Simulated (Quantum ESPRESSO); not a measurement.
# LiF (Fm-3m): phonons against volume

Which modes of LiF drive its thermal expansion?

Experimental results on record:
- volume expansion coefficient 99.6 1e-6/K and heat capacity C_P per formula unit 42 J/mol/K near room temperature (given in “High-Throughput Prediction of Finite-Temperature Properties using the Quasi-Harmonic Approximation”, 2016, arXiv:1603.06924)
- volume expansion coefficient 106.5 1e-6/K near room temperature (given in “Descriptors for thermal expansion in solids”, 2017, arXiv:1701.03966)

Main program and level: Quantum ESPRESSO 7.5; DFT LDA, scalar-relativistic, plane waves, GBRV ultrasoft pseudopotentials.

**1. The structure**

It takes space group Fm-3m (No. 225, cubic). Conventional cell: a = 4.028 Å, b = 4.028 Å, c = 4.028 Å, α = 90.00°, β = 90.00°, γ = 90.00°. Nearest to Li lie 6 F at 2.01 Å. Nearest to F lie 6 Li at 2.01 Å. Farther neighbours and most contacts between anions are not listed.

**2. A first coarse run**

A cheap single point shows whether the cell is a metal or an insulator and how far it is from rest; that sets the k-mesh and the occupations of what follows.

probe.in

```
&CONTROL
  calculation = 'scf'
  prefix      = 'x'
  outdir      = './tmp'
  pseudo_dir  = './pseudo'
  tprnfor     = .true.
  tstress     = .true.
  verbosity   = 'high'
/
&SYSTEM
  ibrav       = 0
  nat         = 2
  ntyp        = 2
  ecutwfc     = 45.0
  ecutrho     = 270.0
  occupations = 'smearing'
  smearing    = 'gaussian'
  degauss     = 0.01
/
&ELECTRONS
  conv_thr         = 1.0d-07
  mixing_beta      = 0.7
  electron_maxstep = 100
/
ATOMIC_SPECIES
 Li      6.9400  Li.upf
 F      18.9984  F.upf
CELL_PARAMETERS angstrom
     0.000000000    2.014000000    2.014000000
     2.014000000    0.000000000    2.014000000
     2.014000000    2.014000000    0.000000000
ATOMIC_POSITIONS crystal
 Li     0.000000000   0.000000000   0.000000000
 F      0.500000000   0.500000000   0.500000000
K_POINTS automatic
 8 8 8 0 0 0
```

The run is started by

```console
> OMP_NUM_THREADS=1 mpirun -n 8 pw.x -nk 8 -in probe.in > probe.out
```

Log:

```text
Program PWSCF v.7.5

     This program is part of the open-source Quantum ESPRESSO suite
     for quantum simulation of materials; please cite
         "P. Giannozzi et al., J. Phys.:Condens. Matter 21 395502 (2009);
         "P. Giannozzi et al., J. Phys.:Condens. Matter 29 465901 (2017);
         "P. Giannozzi et al., J. Chem. Phys. 152 154105 (2020);
     in publications or presentations arising from this work. More details at

     Message from routine setup:
     using ibrav=0 with symmetry is DISCOURAGED, use correct ibrav instead

     G-vector sticks info
     --------------------
     sticks:   dense  smooth     PW     G-vecs:    dense   smooth      PW
     Sum         547     361    121                 8363     4573     893

     Using Slab Decomposition

     bravais-lattice index     =            0
     lattice parameter (alat)  =       5.3824  a.u.
     unit-cell volume          =     110.2567 (a.u.)^3
     number of atoms/cell      =            2
     number of atomic types    =            2
     number of electrons       =        10.00
     number of Kohn-Sham states=            9
     kinetic-energy cutoff     =      45.0000  Ry
     charge density cutoff     =     270.0000  Ry
     scf convergence threshold =      1.0E-07
     mixing beta               =       0.7000
     number of iterations used =            8  plain     mixing
     Exchange-correlation=  SLA  PZ   NOGX NOGC
                           (   1   1   0   0   0   0   0)

     celldm(1)=   5.382367  celldm(2)=   0.000000  celldm(3)=   0.000000
     celldm(4)=   0.000000  celldm(5)=   0.000000  celldm(6)=   0.000000

     crystal axes: (cart. coord. in units of alat)
               a(1) = (   0.000000   0.707107   0.707107 )
               a(2) = (   0.707107   0.000000   0.707107 )
               a(3) = (   0.707107   0.707107   0.000000 )

     reciprocal axes: (cart. coord. in units 2 pi/alat)
               b(1) = ( -0.707107  0.707107  0.707107 )
               b(2) = (  0.707107 -0.707107  0.707107 )
               b(3) = (  0.707107  0.707107 -0.707107 )

     PseudoPot. # 1 for Li read from file:
     ./pseudo/Li.upf
     Pseudo is Ultrasoft, Zval =  3.0
     Using radial grid of  751 points,  5 beta functions with:
                l(1) =   0
                l(2) =   0
                l(3) =   0
                l(4) =   1
                l(5) =   1
     Q(r) pseudized with 10 coefficients,  rinner =    1.150   1.150   1.150

     PseudoPot. # 2 for F  read from file:
     ./pseudo/F.upf
     Pseudo is Ultrasoft, Zval =  7.0
     Using radial grid of  799 points,  4 beta functions with:
                l(1) =   0
                l(2) =   0
                l(3) =   1
                l(4) =   1
     Q(r) pseudized with  8 coefficients,  rinner =    0.950   0.950   0.950

     atomic species   valence    mass     pseudopotential
     Li                3.00     6.94000     Li( 1.00)
     F                 7.00    18.99840     F ( 1.00)

     48 Sym. Ops., with inversion, found

                                    s                        frac. trans.

      isym =  1     identity

 cryst.   s( 1) = (     1          0          0      )
                  (     0          1          0      )
                  (     0          0          1      )

 cart.    s( 1) = (  1.0000000 -0.0000000  0.0000000 )
                  ( -0.0000000  1.0000000  0.0000000 )
                  ( -0.0000000  0.0000000  1.0000000 )

      isym =  2     180 deg rotation - cart. axis [0,0,1]

 cryst.   s( 2) = (     0          1         -1      )
                  (     1          0         -1      )
                  (     0          0         -1      )

 cart.    s( 2) = ( -1.0000000  0.0000000  0.0000000 )
                  (  0.0000000 -1.0000000  0.0000000 )
                  (  0.0000000 -0.0000000  1.0000000 )

      isym =  3     180 deg rotation - cart. axis [0,1,0]

 cryst.   s( 3) = (     0         -1          1      )
                  (     0         -1          0      )
                  (     1         -1          0      )

 cart.    s( 3) = ( -1.0000000 -0.0000000 -0.0000000 )
                  (  0.0000000  1.0000000 -0.0000000 )
                  (  0.0000000  0.0000000 -1.0000000 )

      isym =  4     180 deg rotation - cart. axis [1,0,0]

 cryst.   s( 4) = (    -1          0          0      )
                  (    -1          0          1      )
                  (    -1          1          0      )

 cart.    s( 4) = (  1.0000000  0.0000000 -0.0000000 )
                  ( -0.0000000 -1.0000000 -0.0000000 )
                  ( -0.0000000 -0.0000000 -1.0000000 )

      isym =  5     180 deg rotation - cart. axis [1,1,0]

 cryst.   s( 5) = (    -1          0          1      )
[...]
cart.    s( 5) = ( -0.0000000  1.0000000 -0.0000000 )
[...]
isym =  6     180 deg rotation - cart. axis [1,-1,0]

 cryst.   s( 6) = (     0         -1          0      )
[...]
cart.    s( 6) = (  0.0000000 -1.0000000 -0.0000000 )
[...]
isym =  7      90 deg rotation - cart. axis [0,0,-1]

 cryst.   s( 7) = (     0          1          0      )
[...]
cart.    s( 7) = (  0.0000000  1.0000000  0.0000000 )
[...]
isym =  8      90 deg rotation - cart. axis [0,0,1]

 cryst.   s( 8) = (     1          0         -1      )
[...]
cart.    s( 8) = ( -0.0000000 -1.0000000  0.0000000 )
[...]
isym =  9     180 deg rotation - cart. axis [1,0,1]

 cryst.   s( 9) = (    -1          1          0      )
[...]
cart.    s( 9) = (  0.0000000  0.0000000  1.0000000 )
[...]
isym = 10     180 deg rotation - cart. axis [-1,0,1]

 cryst.   s(10) = (     0          0         -1      )
[...]
cart.    s(10) = ( -0.0000000  0.0000000 -1.0000000 )
[...]
isym = 11      90 deg rotation - cart. axis [0,1,0]

 cryst.   s(11) = (     0          0          1      )
[...]
cart.    s(11) = ( -0.0000000 -0.0000000  1.0000000 )
[...]
isym = 12      90 deg rotation - cart. axis [0,-1,0]

 cryst.   s(12) = (     1         -1          0      )
[...]
cart.    s(12) = (  0.0000000 -0.0000000 -1.0000000 )
[...]
isym = 13     180 deg rotation - cart. axis [0,1,1]

 cryst.   s(13) = (     1          0          0      )
[...]
cart.    s(13) = ( -1.0000000  0.0000000 -0.0000000 )
[...]
19.7289

     occupation numbers
     1.0000   1.0000   1.0000   1.0000   1.0000   0.0000   0.0000   0.0000
     0.0000

          k =-0.2652-0.4419 0.4419 (   567 PWs)   bands (ev):

[...]
occupation numbers
[...]
k =-0.1768-0.3536 0.3536 (   567 PWs)   bands (ev):

[...]
occupation numbers
[...]
k =-0.0884-0.2652 0.2652 (   559 PWs)   bands (ev):

[...]
occupation numbers
[...]
k = 0.0000-0.1768 0.1768 (   559 PWs)   bands (ev):

[...]
occupation numbers
[...]
k = 0.3536 0.0000 0.0000 (   560 PWs)   bands (ev):

[...]
occupation numbers
[...]
k = 0.4419 0.0884-0.0884 (   562 PWs)   bands (ev):

[...]
occupation numbers
[...]
k =-0.1768-0.5303 0.5303 (   558 PWs)   bands (ev):

[...]
occupation numbers
[...]
k =-0.0884-0.4419 0.4419 (   562 PWs)   bands (ev):

[...]
occupation numbers
[...]
k = 0.0000-0.3536 0.3536 (   554 PWs)   bands (ev):

[...]
k = 0.5303-0.0000 0.0000 (   568 PWs)   bands (ev):

[...]
k =-0.0884-0.6187 0.6187 (   564 PWs)   bands (ev):

[...]
k = 0.0000-0.5303 0.5303 (   548 PWs)   bands (ev):

[...]
k =-0.7071 0.0000 0.0000 (   588 PWs)   bands (ev):

[...]
k = 0.3536 0.1768 0.0000 (   561 PWs)   bands (ev):

[...]
occupation numbers
[...]
k =-0.2652-0.4419 0.6187 (   560 PWs)   bands (ev):

[...]
occupation numbers
[...]
k =-0.1768-0.3536 0.5303 (   560 PWs)   bands (ev):

[...]
occupation numbers
[...]
k =-0.1768-0.5303 0.7071 (   567 PWs)   bands (ev):

[...]
occupation numbers
[...]
k =-0.0884-0.4419 0.6187 (   558 PWs)   bands (ev):

   -39.1538 -18.4600  -1.9809  -1.2202  -0.2858  14.1858  15.3600  18.2327
    19.4681

     occupation numbers
     1.0000   1.0000   1.0000   1.0000   1.0000   0.0000   0.0000   0.0000
     0.0000

          k = 0.0000-0.3536 0.5303 (   561 PWs)   bands (ev):

   -39.1565 -18.5001  -1.6104  -1.4738  -0.1426  13.6662  15.2592  18.6961
    19.3538

     occupation numbers
     1.0000   1.0000   1.0000   1.0000   1.0000   0.0000   0.0000   0.0000
     0.0000

          k =-0.7071 0.1768-0.0000 (   564 PWs)   bands (ev):

   -39.1515 -18.4105  -2.3850  -0.9200  -0.4625  14.9047  15.7516  17.5436
    19.7704

     occupation numbers
     1.0000   1.0000   1.0000   1.0000   1.0000   0.0000   0.0000   0.0000
     0.0000

          k =-0.7071 0.3536 0.0000 (   560 PWs)   bands (ev):

   -39.1508 -18.4257  -1.6926  -1.6926  -0.3519  15.1045  15.1045  17.4648
    19.3776

     occupation numbers
     1.0000   1.0000   1.0000   1.0000   1.0000   0.0000   0.0000   0.0000
     0.0000

     the Fermi energy is     4.6911 ev

!    total energy              =     -63.13801498 Ry
     estimated scf accuracy    <       0.00000002 Ry
     smearing contrib. (-TS)   =      -0.00000000 Ry
     internal energy E=F+TS    =     -63.13801498 Ry

     The total energy is F=E-TS. E is the sum of the following terms:
     one-electron contribution =     -26.95335034 Ry
     hartree contribution      =      17.26830487 Ry
     xc contribution           =     -12.50469284 Ry
     ewald contribution        =     -40.94827666 Ry

     convergence has been achieved in   6 iterations

     Forces acting on atoms (cartesian axes, Ry/au):

     atom    1 type  1   force =     0.00000000    0.00000000   -0.00000000
     atom    2 type  2   force =    -0.00000000   -0.00000000    0.00000000
     The non-local contrib.  to forces
     atom    1 type  1   force =     0.00000000    0.00000000    0.00000000
     atom    2 type  2   force =    -0.00000000   -0.00000000    0.00000000
     The ionic contribution  to forces
     atom    1 type  1   force =     0.00000000    0.00000000    0.00000000
     atom    2 type  2   force =     0.00000000    0.00000000    0.00000000
     The local contribution  to forces
     atom    1 type  1   force =    -0.00000000   -0.00000000   -0.00000000
     atom    2 type  2   force =    -0.00000000   -0.00000000   -0.00000000
     The core correction contribution to forces
     atom    1 type  1   force =     0.00000000    0.00000000    0.00000000
     atom    2 type  2   force =     0.00000000    0.00000000    0.00000000
     The Hubbard contrib.    to forces
     atom    1 type  1   force =     0.00000000    0.00000000    0.00000000
     atom    2 type  2   force =     0.00000000    0.00000000    0.00000000
     The SCF correction term to forces
     atom    1 type  1   force =    -0.00000000    0.00000000   -0.00000000
     atom    2 type  2   force =    -0.00000000   -0.00000000    0.00000000

     Total force =     0.000000     Total SCF correction =     0.000000

     Computing stress (Cartesian axis) and pressure

          total   stress  (Ry/bohr**3)                   (kbar)     P=      -62.27
  -0.00042332  -0.00000000  -0.00000000          -62.27       -0.00       -0.00
  -0.00000000  -0.00042332  -0.00000000           -0.00      -62.27       -0.00
  -0.00000000  -0.00000000  -0.00042332           -0.00       -0.00      -62.27

     kinetic stress (kbar)  18773.90      0.00     -0.00
                                0.00  18773.90      0.00
                               -0.00     -0.00  18773.90

     local   stress (kbar)  -3190.69      0.00      0.00
                                0.00  -3190.69      0.00
                                0.00      0.00  -3190.69

     nonloc. stress (kbar)     96.61      0.00     -0.00
                                0.00     96.61      0.00
                                0.00      0.00     96.61

     hartree stress (kbar)   7679.82      0.00      0.00
                                0.00   7679.82      0.00
                                0.00      0.00   7679.82

     exc-cor stress (kbar)  -5210.78      0.00      0.00
                                0.00  -5210.78      0.00
                                0.00      0.00  -5210.78

     corecor stress (kbar)      0.00      0.00      0.00
                                0.00      0.00      0.00
                                0.00      0.00      0.00

     ewald   stress (kbar) -18211.14     -0.00      0.00
                               -0.00 -18211.14      0.00
                                0.00      0.00 -18211.14

     hubbard stress (kbar)      0.00      0.00      0.00
                                0.00      0.00      0.00
                                0.00      0.00      0.00

     DFT-D   stress (kbar)      0.00      0.00      0.00
[...]
XDM     stress (kbar)      0.00      0.00      0.00
[...]
dft-nl  stress (kbar)      0.00      0.00      0.00
                                0.00      0.00      0.00
                                0.00      0.00      0.00

     TS-vdW  stress (kbar)      0.00      0.00      0.00
                                0.00      0.00      0.00
                                0.00      0.00      0.00

     MDB     stress (kbar)      0.00      0.00      0.00
                                0.00      0.00      0.00
                                0.00      0.00      0.00

     3D-RISM stress (kbar)      0.00      0.00      0.00
                                0.00      0.00      0.00
                                0.00      0.00      0.00

     Writing all to output data dir ./tmp/x.save/ :
     XML data file, charge density, pseudopotentials, collected wavefunctions

   JOB DONE.
```

It took 1 s on 8 MPI ranks of Arm Neoverse V2, shared host.

Numbers from this step:

```
volume per atom   : 8.169 Å³
pressure          : -6.227 GPa
gap on the k-mesh : 8.813 eV
```

The start is under -6.2 GPa at this level and looks like an insulator or semiconductor on this mesh.

(Continued in part 2 of 8.)

[Logs are printed without paths, hosts, clocks, repeated set-up lines and the standing remarks that a program may print on its own settings, such as how far it seeks lower states.]

[Hosts, paths, dates, database ids (printed as entryN), source tags and the programs' standing remarks are cut or masked in the printed files.]

[A step with changed settings may run another functional than the one named; its input shows which.]

[Of the runs on displaced cells, only some may be shown.]
